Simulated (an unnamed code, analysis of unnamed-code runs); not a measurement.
# Where In_Li puts its levels in the gap of LiF (Fm-3m)

Wanted: the transition levels of a substitutional impurity in LiF (Fm-3m), from a cell of 64 host atoms with 1 Li taken out and 1 In put in.

Method: place-levels on PBE runs: charge-transition levels and formation energies with image-charge correction and potential alignment at the atomic sites, in the unnamed code.

### Step 1. Set-up

The cell holds 64 atoms: 31 Li, 32 F and 1 In. Its edges and angles: a = 8.135 Å, b = 8.135 Å, c = 8.135 Å, α = 90.0°, β = 90.0°, γ = 90.0°. It derives from LiF (space group Fm-3m). Nearest the centre at fractional (0.500, 0.500, 0.500): In57 at 0.00 Å, F31 at 2.03 Å, F61 at 2.03 Å, F53 at 2.03 Å, F63 at 2.03 Å, F62 at 2.03 Å, F46 at 2.03 Å, Li12 at 2.88 Å.

As a file:

```xyz
64
Lattice="8.1350 0.0000 0.0000 0.0000 8.1350 0.0000 0.0000 0.0000 8.1350" Properties=species:S:1:pos:R:3 pbc="T T T"
Li    0.0000    0.0000    0.0000
Li    0.0000    2.0337    2.0337
Li    2.0337    0.0000    2.0337
Li    2.0337    2.0337    0.0000
F     0.0000    0.0000    2.0337
F     0.0000    2.0337    0.0000
F     2.0337    0.0000    0.0000
F     2.0337    2.0337    2.0337
Li    0.0000    0.0000    4.0675
Li    0.0000    2.0337    6.1012
Li    2.0337    0.0000    6.1012
Li    2.0337    2.0337    4.0675
F     0.0000    0.0000    6.1012
F     0.0000    2.0337    4.0675
F     2.0337    0.0000    4.0675
F     2.0337    2.0337    6.1012
Li    0.0000    4.0675    0.0000
Li    0.0000    6.1012    2.0337
Li    2.0337    4.0675    2.0337
Li    2.0337    6.1012    0.0000
F     0.0000    4.0675    2.0337
F     0.0000    6.1012    0.0000
F     2.0337    4.0675    0.0000
F     2.0337    6.1012    2.0337
Li    0.0000    4.0675    4.0675
Li    0.0000    6.1012    6.1012
Li    2.0337    4.0675    6.1012
Li    2.0337    6.1012    4.0675
F     0.0000    4.0675    6.1012
F     0.0000    6.1012    4.0675
F     2.0337    4.0675    4.0675
F     2.0337    6.1012    6.1012
Li    4.0675    0.0000    0.0000
Li    4.0675    2.0337    2.0337
Li    6.1012    0.0000    2.0337
Li    6.1012    2.0337    0.0000
F     4.0675    0.0000    2.0337
F     4.0675    2.0337    0.0000
F     6.1012    0.0000    0.0000
F     6.1012    2.0337    2.0337
Li    4.0675    0.0000    4.0675
Li    4.0675    2.0337    6.1012
Li    6.1012    0.0000    6.1012
Li    6.1012    2.0337    4.0675
F     4.0675    0.0000    6.1012
F     4.0675    2.0337    4.0675
F     6.1012    0.0000    4.0675
F     6.1012    2.0337    6.1012
Li    4.0675    4.0675    0.0000
Li    4.0675    6.1012    2.0337
Li    6.1012    4.0675    2.0337
Li    6.1012    6.1012    0.0000
F     4.0675    4.0675    2.0337
F     4.0675    6.1012    0.0000
F     6.1012    4.0675    0.0000
F     6.1012    6.1012    2.0337
In    4.0675    4.0675    4.0675
Li    4.0675    6.1012    6.1012
Li    6.1012    4.0675    6.1012
Li    6.1012    6.1012    4.0675
F     4.0675    4.0675    6.1012
F     4.0675    6.1012    4.0675
F     6.1012    4.0675    4.0675
F     6.1012    6.1012    6.1012
```

The host's dielectric constants go in as inputs: 2.05 for the electrons alone, 11.08 with the ions, from a response run on this crystal (DFPT, PBE) at that run's own cell.

The cell's shortest repeat is 8.1 Å.

### Step 2. The runs of each charge state

A transition level is the Fermi level at which two charge states cost the same, so each charge needs its own total energy, at its own relaxed structure.

Each atom starts 0.05 Å or so off its site in a random direction: a symmetric start keeps its symmetry, and would miss off-centre moves and Jahn–Teller distortions. Forces are taken at the zone centre alone. The cell holds 1 electron fewer than the neutral one, with a uniform background that keeps it neutral on the whole. The electron count is odd, so at least one spin is unpaired; this run locks the moment at 1 μB.

The sampling was tested on the host first: at the k-points planned (1x1x1 Gamma-centred) its energy lies 0.003 eV an atom from the dense-mesh value, under the bound of 0.02 eV set for this test; that bounds the host's error, not the defect's.

One of the inputs; charge, spin and start change from state to state.

File qp1_M1.relax_smeared/input.yaml:

```yaml
crystal:
  lattice:
    - [4.06748282, 0.0, 0.0]
    - [0.0, 4.06748282, 0.0]
    - [0.0, 0.0, 4.06748282]
  atoms:
    - { symbol: Li, position: [0.0, 0.0, 0.0] }
    - { symbol: Li, position: [0.0, 0.5, 0.5] }
    - { symbol: Li, position: [0.5, 0.0, 0.5] }
    - { symbol: Li, position: [0.5, 0.5, 0.0] }
    - { symbol: F, position: [0.0, 0.0, 0.5] }
    - { symbol: F, position: [0.0, 0.5, 0.0] }
    - { symbol: F, position: [0.5, 0.0, 0.0] }
    - { symbol: F, position: [0.5, 0.5, 0.5] }
  supercell: [2, 2, 2]
  defects: [{ substitution: { at: 56, symbol: In } }]
total_charge: 1
basis:
  ecutwfc: 420
  xc_grid: 2
hamiltonian:
  xc: pbe
kpoints:
  mp_grid: { grid: [1, 1, 1] }
magnetization:
  spin_polarized: true
  initial_magnetization: 1
  spin_locking: { lock_magnetization: hard }
scf:
  occupations: { method: fermi_dirac, width: 0.01 }
  max_iter: 60
output:
  forces: true
  charged_corrections: { epsilon: 2.05, static_epsilon: 11.08 }
relax:
  f_tol: 0.01
  max_steps: 80
  random_displacement: { amplitude: 0.05, seed: 3118 }
checkpoint:
  write: "../qp1_M1.relax_smeared.run"
  compress: false
  write_wavefunctions: true
  write_every: 100000
```

Command:

```bash
$ dft run input.yaml --threads 4 --pin off --max-ram 7536MiB --backend cpu --events-out ev --progress --plain --runs-dir out
```

The run of this state that the levels use, under PBE:

File qp1_M1.point/input.yaml:

```yaml
crystal:
  checkpoint: "../qp1_M1.relax_smeared.run"
  host: checkpoint
total_charge: 1
basis:
  ecutwfc: 420
  xc_grid: 2
hamiltonian:
  xc: pbe
kpoints:
  mp_grid: { grid: [1, 1, 1] }
magnetization:
  spin_polarized: true
  initial_magnetization: 1
  spin_locking: { lock_magnetization: hard }
scf:
  occupations: { method: fermi_dirac, width: 0.01 }
  max_iter: 60
output:
  forces: true
  eigenvalues: true
  charged_corrections:
    epsilon: 2.05
    static_epsilon: 11.08
    defect_position: [0.5, 0.5, 0.5]
  eigenstates: { localisation: true }
  populations: true
  efg: {}
  band_densities: [{ bands: [v1, v1] }, { bands: [c1, c1] }]
  write_density: true
  write_potential: true
  volumetric_format: npy
checkpoint:
  read: "../qp1_M1.relax_smeared.run"
  write: "../qp1_M1.point.run"
  compress: false
  write_wavefunctions: false
  write_every: 100000
```

Relaxations under PBE at the zone centre alone; times on 4 threads of Arm Neoverse V2, shared host:

| charge | moment (μB) | occupations | outcome | steps | largest displacement against the far atoms (Å) | time |
| --- | --- | --- | --- | --- | --- | --- |
| 0 | 0 | fermi-dirac | converged | 8 | 0.48 | 18 s |
| +1 | 1 | fermi-dirac | converged | 5 | 0.19 | 22 s |

Single points under PBE at the zone centre alone; times on 4 threads of Arm Neoverse V2, shared host:

| charge | moment (μB) | occupations | outcome | time |
| --- | --- | --- | --- | --- |
| 0 | 0 | fermi-dirac | converged | 2.3 s |
| +1 | 1 | fermi-dirac | converged | 10 s |

Distances (Å) from In57 to the nearest atoms after relaxation with PBE:

| charge | moment (μB) | 1. | 2. | 3. | 4. | 5. | 6. |
| --- | --- | --- | --- | --- | --- | --- | --- |
| 0 | 0 | F 2.35 | F 2.35 | F 2.35 | F 2.37 | F 2.37 | F 2.37 |
| +1 | 1 | F 2.22 | F 2.22 | F 2.22 | F 2.22 | F 2.22 | F 2.22 |

### Step 3. Placing the levels, PBE

A charged cell interacts with its images and the background, and its potential has another zero than the host's. place-levels removes the first by a point-charge model, screened by the static dielectric constant since the ions have relaxed around the charge, and the second by comparing potentials at atoms far from the defect.

The host is a run of the defect-free crystal in the same cutoffs, grids and k-points, so that basis and sampling errors cancel in part in the differences. The host is run in a cell of 8 atoms on a matching mesh. Its band edges are searched through the zone by a band path, so the gap is smaller than, or equal to, that on the mesh. Chemical potentials are energies per atom of Li (bcc) and In (body-centred tetragonal), run with the same functional and cutoff.

File levels.point.yaml:

```yaml
host:
  run: host.point.run
states: [q0.point.run, qp1_M1.point.run]
geometry_from:
  q0.point.run: q0.relax_smeared.run
  qp1_M1.point.run: qp1_M1.relax_smeared.run
chemical_potentials:
  Li:
    energy: -204.685469
    dataset: "<sha256 of the dataset>"
  In:
    energy: -5597.845735
    dataset: "<sha256 of the dataset>"
epsilon: 2.05
static_epsilon: 11.08
vertical:
  - { from: qp1_M1.point.run, to: qp1_M1.point_neutral.run }
```

Command:

```bash
$ dft place-levels levels.point.yaml -- --threads 4 --pin off --max-ram 7536MiB
```

Numbers of over 12 decimals in the logs are rounded to 6 here.

What it wrote:

```text
[... repeated set-up lines and file paths are left out, and long positions are rounded to six places ...]
(+1/0) 4.455 eV above the valence edge, 4.373 eV under the conduction edge
formation energy of charge +1: +1.804 eV with the Fermi level at the valence edge
formation energy of charge 0: +6.259 eV with the Fermi level at the valence edge
vertical +1 to 0: no energy, since no alignment is typed
  the change from vertical[0].from (qp1_M1.point.run) to vertical[0].to (qp1_M1.point_neutral.run): by its potential at epsilon 2.05 it stands at 0.500 0.501 0.500, with an rms radius of about 2.0 Å (1.1 1.1 1.1 Å across the planes of the cell's vectors); [...]
  edges by pbe, gap 8.827 eV; the host is sampled to repeats of 8.13 Å
  the defect's cells are sampled to repeats of 8.13 Å, like sampling
  charge +1: -37909.3787 eV with its correction of +0.781 eV, at epsilon 11.08, aligned at sites: +0.5540 eV, mean over 37 atomic sites at or beyond 4.07 Å from the defect at [0.5000, 0.5000, 0.5000], with +0.000000 for the charge's moments and without [...]
  charge 0: +0.000 eV for its dipole among its images, +0.162 omitted
  of states[1] (qp1_M1.point.run): its only k-point is the zone centre, where a defect's energies can be off by tenths of an eV or more: see "From the zone centre to a mesh" in the quickstart; [...]
  of states[0] (q0.point.run): its only k-point is the zone centre, where a defect's energies can be off by tenths of an eV or more: see "From the zone centre to a mesh" in the quickstart; [...]
  of vertical[0].from (qp1_M1.point.run): its only k-point is the zone centre, where a defect's energies can be off by tenths of an eV or more: see "From the zone centre to a mesh" in the quickstart; stability_check_not_made
  of vertical[0].to (qp1_M1.point_neutral.run): its only k-point is the zone centre, where a defect's energies can be off by tenths of an eV or more: see "From the zone centre to a mesh" in the quickstart
```

Run time: 0.18 s. Hardware: 4 threads of Arm Neoverse V2, shared host.

Levels between the charges placed, in eV above the valence top:

|  | gap (eV) | (+1/0) |
| --- | --- | --- |
| PBE | 8.83 | 4.45 |

Corrections by state:

| charge | moment (μB) | image terms and alignment (eV) | band filling (eV) | ε used | over the lowest of its charge, as the program ranks them, band filling apart (eV) |
| --- | --- | --- | --- | --- | --- |
| +1 | 1.0 | 0.781 | - | 11.08 | 0.000 |
| 0 | 0.0 | 0.000 | - | - | 0.000 |

The charged structures listed were also run neutral, and place-levels reads from each pair, by the potential or the spins, how wide the charge is by which they differ; that can be the carrier of either run.

| charge | rms radius (Å) | spread where it is widest against the cell (Å) | wide from (Å) | reading |
| --- | --- | --- | --- | --- |
| +1 | 2.0 | 1.14 | 1.41 | narrow |

The neutral runs of these pairs need not share the spin of the lowest neutral state, and very wide values only mean spread over the cell.

From the program's caveats on the states, each cut to its opening words:

- charge +1 (1 μB), 0: its only k-point is the zone centre, where a defect's energies can be off by tenths of an eV or more
- charge +1 (1 μB): its alignment with the host at atomic sites is doubtful: the mean over the far sites moves by -0.0588 eV from their farther parts to their nearer, more than [...]
- charge +1 (1 μB): flagged: stability check not made
- charge 0: its alignment with the host at atomic sites is doubtful: the mean over the far sites moves by -0.0838 eV from their farther parts to their nearer, more than [...]
- charge 0: the far atoms show a dipole or second moment of the defect's charge, for which the correction takes or leaves out 0.162 eV: further moments aren't read, and [...]

Chemical potentials of the elements' reference phases, run alike. Formation energies (elemental references), with the Fermi level at the valence top and at the conduction bottom (gap 8.83 eV):

| charge | at valence top (eV) | at conduction bottom (eV) | correction included (eV) |
| --- | --- | --- | --- |
| +1 | 1.80 | 10.63 | 0.78 |
| 0 | 6.26 | 6.26 | 0.00 |

Fermi level (eV), lowest formation energy (eV) and a bar from the least value:
```
     0.00       1.80 
     0.80       2.61 #####
     1.60       3.41 ###########
     2.41       4.21 ################
     3.21       5.01 ######################
     4.01       5.81 ###########################
     4.82       6.26 ##############################
     5.62       6.26 ##############################
     6.42       6.26 ##############################
     7.22       6.26 ##############################
     8.03       6.26 ##############################
     8.83       6.26 ##############################
```

### Step 4. A changed set-up

The levels are placed again with one choice changed, to see how much they rest on it.

levels.try0.yaml is levels.point.yaml with these lines changed:

```diff
-epsilon: 2.05
-static_epsilon: 11.08
+epsilon: 500.0
+static_epsilon: 500.0
```

Command:

```bash
$ dft place-levels levels.try0.yaml -- --threads 4 --pin off --max-ram 7536MiB
```

What it wrote:

```text
(+1/0) 4.602 eV above the valence edge, 4.225 eV under the conduction edge
formation energy of charge +1: +1.656 eV with the Fermi level at the valence edge
formation energy of charge 0: +6.259 eV with the Fermi level at the valence edge
vertical +1 to 0: no energy, since no alignment is typed
  edges by pbe, gap 8.827 eV; the host is sampled to repeats of 8.13 Å
[... the lines on each state left out ...]
```

It took 0.18 s on 4 threads of Arm Neoverse V2, shared host.

The change: a very large dielectric constant, which removes the point-charge term and changes the alignment.

Levels in eV above the valence top; the changed ones are not the defect's:

|  | gap (eV) | (+1/0) |
| --- | --- | --- |
| changed | 8.83 | 4.60 |
| as set up | 8.83 | 4.45 |

The largest shift is 0.15 eV.

### Step 5. Another choice

In this try the input is made faulty on purpose, to show what that does.

A choice is tested by changing it alone.

levels.try1.yaml is levels.point.yaml with these lines changed:

```diff
-epsilon: 2.05
-static_epsilon: 11.08
+epsilon: 1.0001
+static_epsilon: 1.0001
```

Command:

```bash
$ dft place-levels levels.try1.yaml -- --threads 4 --pin off --max-ram 7536MiB
```

What it wrote:

```text
(+1/0) 2.936 eV above the valence edge, 5.892 eV under the conduction edge
formation energy of charge +1: +3.323 eV with the Fermi level at the valence edge
formation energy of charge 0: +6.259 eV with the Fermi level at the valence edge
vertical +1 to 0: no energy, since no alignment is typed
  edges by pbe, gap 8.827 eV; the host is sampled to repeats of 8.13 Å
[... the lines on each state left out ...]
```

Elapsed: 0.17 s, on 4 threads of Arm Neoverse V2, shared host.

The change: no screening of the image charge.

Levels in eV above the valence top; the changed ones are not the defect's:

|  | gap (eV) | (+1/0) |
| --- | --- | --- |
| changed | 8.83 | 2.94 |
| as set up | 8.83 | 4.45 |

The largest shift is 1.52 eV.

### Step 6. Results

```json
{"gap of the host": "8.83 eV (PBE)", "level (plus 1/0)": "4.45 eV above the valence top", "lowest of the charges placed, just above the valence top (0.02 eV)": "+1", "lowest of the charges placed, just below the conduction bottom (0.02 eV)": "0", "lowest formation energy at mid-gap of the charges run, elemental references": "6.22 eV"}
```

What this shows: Of the charges placed (0 and +1), the lowest changes at 4.45 eV (+1/0) above the valence top, in a gap of 8.83 eV. Charges above +1 and below 0 were not placed, so these runs say nothing of levels that involve them. States placed: +1 at 1 μB; 0 at 0 μB. Other spin states or structures, where not listed, weren't placed. In is taken at its element; compounds, which aren't counted here, bound the chemical potentials and would shift these formation energies. The program doubts the alignment of potentials for at least one state, a sign that the cell is small. Keep in mind: sampling at the zone centre alone can move energies of charged and open-shell states by tenths of an eV or more in cells of this size; the images are only 8.1 Å apart; PBE makes the gap too small and tends to spread out bound carriers; where a gas molecule sets a chemical potential or the host's formation energy, its binding is uncorrected; spin–orbit coupling, which can matter with heavy atoms, is left out.

[Logs are printed without paths, hosts, clocks, repeated set-up lines and the standing remarks that a program may print on its own settings, such as how far it seeks lower states.]

[Hosts, paths, dates, database ids (printed as entryN), source tags and the programs' standing remarks are cut or masked in the printed files.]

[Where a table of states has a column of steps, it counts the stored structures, which are thinned; the runs took as many ionic steps or more.]

[A defect's name tells the site on which it was built; relaxed atoms can leave that site.]

[For some hosts the program warned that the k-mesh of the response run may be too coarse for force constants and the static dielectric constant; such warnings are not shown here.]
